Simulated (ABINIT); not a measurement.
# TlBr (Pm-3m): G0W0 in ABINIT against the bands in the self-energy

Aim: move the bands in the self-energy of a G0W0 run on TlBr (Pm-3m) over a wide range.

Program: ABINIT 10.8.3. Level of theory: PBE and many-body steps on it, plane waves. Results are calculated unless marked as measured.

Report form: the programs' logs are mostly left out.

## 1. The structure

The structure is cubic, space group Pm-3m (No. 221). The conventional cell has a = 3.980 Å, b = 3.980 Å, c = 3.980 Å, α = 90.00°, β = 90.00°, γ = 90.00°. Tl has 8 Br at 3.45 Å nearest. Nearest to Br lie 8 Tl at 3.45 Å. Farther neighbours and most contacts between anions are not listed.

The cell and positions come from the Crystallography Open Database and are kept as given unless a step says otherwise. Spin-orbit coupling is left out unless a step names it.

## 2. Screening, 4×4×4 mesh, 575 bands, screening to 326.5 eV

This step: ABINIT 10.8.3; RPA screening on PBE, plane waves, norm-conserving pseudopotentials.

The RPA dielectric matrix is built and inverted for each q.

Input file run.abi:

```
acell 3*1.0 Angstrom
rprim 
  3.980000000000 0.000000000000 0.000000000000
  0.000000000000 3.980000000000 0.000000000000
  0.000000000000 0.000000000000 3.980000000000
ntypat 2
znucl 81 35
natom 2
typat 1 2
xred 
  0.000000000000 0.000000000000 0.000000000000
  0.500000000000 0.500000000000 0.500000000000
pp_dirpath "pseudos"
pseudos "Tl.upf, Br.upf"
ecut 27
ngkpt 4 4 4
nshiftk 1
shiftk 0 0 0
kptopt 1
chksymbreak 0
istwfk *1
occopt 1
irdwfk 1
optdriver 3
nband 575
ecuteps 12
inclvkb 2
awtr 1
symchi 1
indata_prefix "in"
outdata_prefix "out"
tmpdata_prefix "tmp"
```

On the command line:

```bash
OMP_NUM_THREADS=1 mpirun -n 4 abinit run.abi > log
```

Run time: 6.9 min. Hardware: 4 MPI ranks of AMD EPYC 7R13 (Zen 3), shared host; peak memory 3.5 GiB; 27 min of CPU time.

This step gave:

* ε∞ with local fields, on this mesh, along the program's q direction: 6.531
* the same without local fields: 7.712
* plasma frequency: 20.91 eV
* plane waves in the screening matrix: 847

Local fields lower ε∞ by 15 %. On a Γ-centred mesh this coarse the value itself is usually too large, while a short band sum pulls it down.

## 3. 18 bands

This step: G0W0 on PBE, plane waves, norm-conserving pseudopotentials.

Changes to run.abi since step 2:

```diff
@@ -23,8 +23,17 @@
 irdwfk 1
-optdriver 3
-nband 575
+optdriver 4
+nband 18
+gwcalctyp 0
+ecutsigx 27
+symsigma 1
+nkptgw 2
+kptgw 
+  0.5000000000 0.0000000000 0.0000000000
+  0.0000000000 0.0000000000 0.0000000000
+bdgw 
+  8 13
+  8 12
 ecuteps 12
-inclvkb 2
-awtr 1
-symchi 1
+irdscr 1
+ppmodel 1
 indata_prefix "in"
```

It took 26 s on 4 MPI ranks; peak memory 2.3 GiB; 1.7 min of CPU time.

This step gave:

```
G0W0 gap on the points computed              : 2.260 eV
starting gap on the mesh                     : 1.863 eV
k of the valence top                         : 0.5, 0, 0
k of the conduction bottom                   : 0.5, 0, 0
Z at the valence top                         : 0.813
Z at the conduction bottom                   : 0.836
least direct G0W0 gap on the computed points : 2.260 eV
```

## 4. 27 bands

Changes to run.abi since step 3:

```diff
@@ -24,3 +24,3 @@
 optdriver 4
-nband 18
+nband 27
 gwcalctyp 0
```

The job ended after 35 s (4 MPI ranks; peak memory 2.4 GiB; 2.3 min of CPU time).

This step gave:

| Quantity | Value |
| --- | --- |
| G0W0 gap on the points computed | 2.404 eV |
| starting gap on the mesh | 1.863 eV |
| k of the valence top | 0.5, 0, 0 |
| k of the conduction bottom | 0.5, 0, 0 |
| Z at the valence top | 0.804 |
| Z at the conduction bottom | 0.828 |
| least direct G0W0 gap on the computed points | 2.404 eV |

## 5. 60 bands

Changes to run.abi since step 4:

```diff
@@ -24,3 +24,3 @@
 optdriver 4
-nband 27
+nband 60
 gwcalctyp 0
```

It took 69 s on 4 MPI ranks; peak memory 2.5 GiB.

This step gave:

```yaml
g0w0_gap_on_the_points_computed: 2.674 eV
starting_gap_on_the_mesh: 1.863 eV
k_of_the_valence_top: 0.5, 0, 0
k_of_the_conduction_bottom: 0.5, 0, 0
z_at_the_valence_top: 0.797
z_at_the_conduction_bottom: 0.823
least_direct_g0w0_gap_on_the_computed_points: 2.674 eV
```

## 6. 153 bands

The self-energy is evaluated for the states that the input lists, and the levels follow from it, in one-shot runs by the linearised quasiparticle equation.

Changes to run.abi since step 5:

```diff
@@ -24,3 +24,3 @@
 optdriver 4
-nband 60
+nband 153
 gwcalctyp 0
```

Elapsed: 2.9 min, on 4 MPI ranks; peak memory 2.9 GiB.

This step gave:

```yaml
g0w0_gap_on_the_points_computed: 2.864 eV
starting_gap_on_the_mesh: 1.863 eV
k_of_the_valence_top: 0.5, 0, 0
k_of_the_conduction_bottom: 0.5, 0, 0
least_direct_g0w0_gap_on_the_computed_points: 2.864 eV
```

The gap on the mesh goes from 1.86 eV to 2.86 eV, a correction of +1.00 eV.

## 7. 341 bands

Changes to run.abi since step 6:

```diff
@@ -24,3 +24,3 @@
 optdriver 4
-nband 153
+nband 341
 gwcalctyp 0
```

Elapsed: 6.2 min, on 4 MPI ranks; peak memory 3.8 GiB; 25 min of CPU time.

This step gave:

| Property | Result |
| --- | --- |
| G0W0 gap on the points computed | 2.928 eV |
| starting gap on the mesh | 1.863 eV |
| k of the valence top | 0.5, 0, 0 |
| k of the conduction bottom | 0.5, 0, 0 |
| least direct G0W0 gap on the computed points | 2.928 eV |

Against the run before, the gap moves by +0.064 eV.

## 8. 575 bands

Changes to run.abi since step 7:

```diff
@@ -24,3 +24,3 @@
 optdriver 4
-nband 341
+nband 575
 gwcalctyp 0
```

It took 10 min on 4 MPI ranks; peak memory 4.8 GiB.

This step gave:

```
G0W0 gap on the points computed              : 2.945 eV
starting gap on the mesh                     : 1.863 eV
k of the valence top                         : 0.5, 0, 0
k of the conduction bottom                   : 0.5, 0, 0
least direct G0W0 gap on the computed points : 2.945 eV
```

Against the run before, the gap moves by +0.017 eV.

## 9. Side by side

Times are wall times on 4 MPI ranks of AMD EPYC 7R13 (Zen 3), shared host, good to a factor of about two. A run's time includes the screening step that it read.

| run | mesh | bands | screening cutoff (eV) | DFT gap (eV) | gap on the mesh (eV) | direct (eV) | ε∞ used | time |
| --- | --- | --- | --- | --- | --- | --- | --- | --- |
| 18 bands | 4×4×4 | 18 | 326.5 | 1.863 | 2.260 | 2.260 | 6.53 | 7.3 min |
| 27 bands | 4×4×4 | 27 | 326.5 | 1.863 | 2.404 | 2.404 | 6.53 | 7.4 min |
| 60 bands | 4×4×4 | 60 | 326.5 | 1.863 | 2.674 | 2.674 | 6.53 | 8 min |
| 153 bands | 4×4×4 | 153 | 326.5 | 1.863 | 2.864 | 2.864 | 6.53 | 9.7 min |
| 341 bands | 4×4×4 | 341 | 326.5 | 1.863 | 2.928 | 2.928 | 6.53 | 13 min |
| 575 bands | 4×4×4 | 575 | 326.5 | 1.863 | 2.945 | 2.945 | 6.53 | 17 min |

## 10. Results

```yaml
18_bands: 2.260 eV
27_bands: 2.404 eV
60_bands: 2.674 eV
153_bands: 2.864 eV
341_bands: 2.928 eV
575_bands: 2.945 eV
known_limits: not at the basis limit; exchange with frozen shells missing; no spin-orbit coupling; coarse k mesh
```

**Reading.** The setting moved: bands in the self-energy. From 18 bands to 575 bands the gap moves by +0.69 eV, for 2.4 times the time. The last step still moves it by +0.017 eV. Bands and screening cutoff are coupled, so a series along one setting does not show full convergence. Bands and cutoff are finite, so the gap is not at the basis limit. The miss can reach some tenths of an eV and take either sign; the mesh is an error of its own. In the G0W0 runs levels were corrected at 2 k points alone, so a gap called «on the mesh» is the least over those, and an edge elsewhere would be missed. The 4×4×4 mesh is coarse for this cell, which bears on the long-range parts of exchange and screening. Where an edge is built on 6p states of lead, bismuth or thallium, scalar-relativistic gaps usually stand too wide, by a few tenths to over one eV. The norm-conserving file of at least one element keeps a d shell over frozen s and p shells of the same row. Exchange with those shells is missing from the self-energy, an error of 0.3 to 0.9 eV in cases checked, whose sign depends on which edge lies on those atoms. The many-body steps are scalar-relativistic: spin-orbit coupling is not in them.

[Paths, hosts, dates, memory and timing lines, banners, echoed tables and standing remarks are left out of the program output.]

[Logs are printed without paths, hosts, clocks, repeated set-up lines and the standing remarks that a program may print on its own settings, such as how far it seeks lower states.]

[Runs of the session that timed out or met a known fault of the program may be left out.]

[Hosts, paths, dates, database ids (printed as entryN), source tags and the programs' standing remarks are cut or masked in the printed files.]

[G0W0 gaps are taken among the corrected bands and points alone; a level outside them can change the order at an edge.]

[Where the unnamed code stands beside ABINIT at settings called matched, ABINIT's density can come from a denser mesh and the files from another edition; pairs whose starting gaps differed by over 0.03 eV were left out, so agreement reads better than it is.]
